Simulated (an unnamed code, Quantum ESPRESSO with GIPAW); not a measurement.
# From a shielding tensor to span, skew and asymmetry: 7Li in LiAlSi2O6 (Pyroxene-ideal)

A GIPAW calculation (PBEsol, plane-wave PAW, Quantum ESPRESSO with GIPAW in a patched development version; no macroscopic shape term) gives this shielding tensor, in ppm and Cartesian axes, for one Li site of LiAlSi2O6 (Pyroxene-ideal) (atom 19; LiO6; site symmetry 2):

```
     78.042        0.000        1.032
      0.000       80.705        0.000
      0.850        0.000       81.267
```

The cell is the C2/c form of a database entry, atoms relaxed, static and at 0 K.

To turn shieldings into shifts, lines fitted to measured solids are used. 7Li: δ = (87.45 − σ), zero at aqueous Li+, fitted to 8 measured values, from Li2CO3, Li2O, Li2S, Li2Si2O5, LiBr, LiCl, LiF and LiPF6, with a scatter of 0.96 ppm r.m.s., with σ taken with the shape term of a sphere (9.4 ppm here). Kinds of site that fitted badly were split off after the misses were seen, so the scatter is that of the points kept.

**Task.** Find the isotropic shielding, the principal values, span and skew, and the reduced anisotropy and asymmetry, and turn them into shifts.

1. The isotropic value is a third of the trace: (78.042 + 80.705 + 81.267) / 3 = 80.00 ppm.

2. Line positions depend to first order on the symmetric part alone, (σ + σᵀ)/2. The antisymmetric part, at most 0.09 ppm here, drops out. Less the isotropic value, the symmetric part is

```
     -1.963        0.000        0.941
      0.000        0.700        0.000
      0.941        0.000        1.262
```

3. For this traceless matrix D, let p = tr(D²)/6 = 1.284 and q = det(D)/2 = -1.178. With φ = arccos(q / p^(3/2)) / 3 = 48.00°, the eigenvalues are 2√p cos(φ + 120°·m): 1.52, 0.70 and -2.22. So σ11 = 77.79, σ22 = 80.70 and σ33 = 81.52 ppm.

4. Span Ω = σ33 − σ11 = 3.73 ppm. Skew κ = 3(σ_iso − σ22)/Ω = -0.56.

5. In the Haeberlen order, zz is the value farthest from σ_iso (77.79), yy the nearest (80.70). The reduced anisotropy is σ_zz − σ_iso = -2.22 ppm and η = (σ_yy − σ_xx)/(σ_zz − σ_iso) = 0.37.

6. On the shift scale δ = (87.45 − σ − 9.35): δ_iso = -1.91 ppm, δ11 = 0.31, δ22 = -2.61, δ33 = -3.42 ppm. From the shielding alone, a static powder pattern of a rigid site has its edges at δ11 and δ33 and its peak at δ22; the quadrupolar coupling of this nucleus reshapes it and can swamp it. The line's scatter, 0.96 ppm, is the least error to expect on δ_iso. The sphere's term is a rough estimate taken as isotropic; its anisotropy can move the principal values by a few ppm, most in hexagonal and trigonal cells, where this build's susceptibility is unreliable.

Measured cost of this study's runs, whether or not they are used above (PBEsol, LiAlSi2O6, 20 atoms, k-mesh 3×3×4, cutoff 55 Ry), all on 4 MPI ranks of Arm Neoverse V2, shared host:

| program | run | wall time |
| --- | --- | --- |
| Quantum ESPRESSO's pw.x | SCF | 4.9 min |
| Quantum ESPRESSO's gipaw.x | NMR shieldings | 28 min |

Each time is that of one step. Some steps read the files of earlier runs, which need not all be listed here.

[Banner, clock, file and message-heading lines were taken out of the pw.x and gipaw.x logs.]

[Logs are printed without paths, hosts, clocks, repeated set-up lines and the standing remarks that a program may print on its own settings, such as how far it seeks lower states.]

[Hosts, paths, dates, database ids (printed as entryN), source tags and the programs' standing remarks are cut or masked in the printed files.]

[This study's Quantum ESPRESSO runs used a patched development version (8.0dev).]
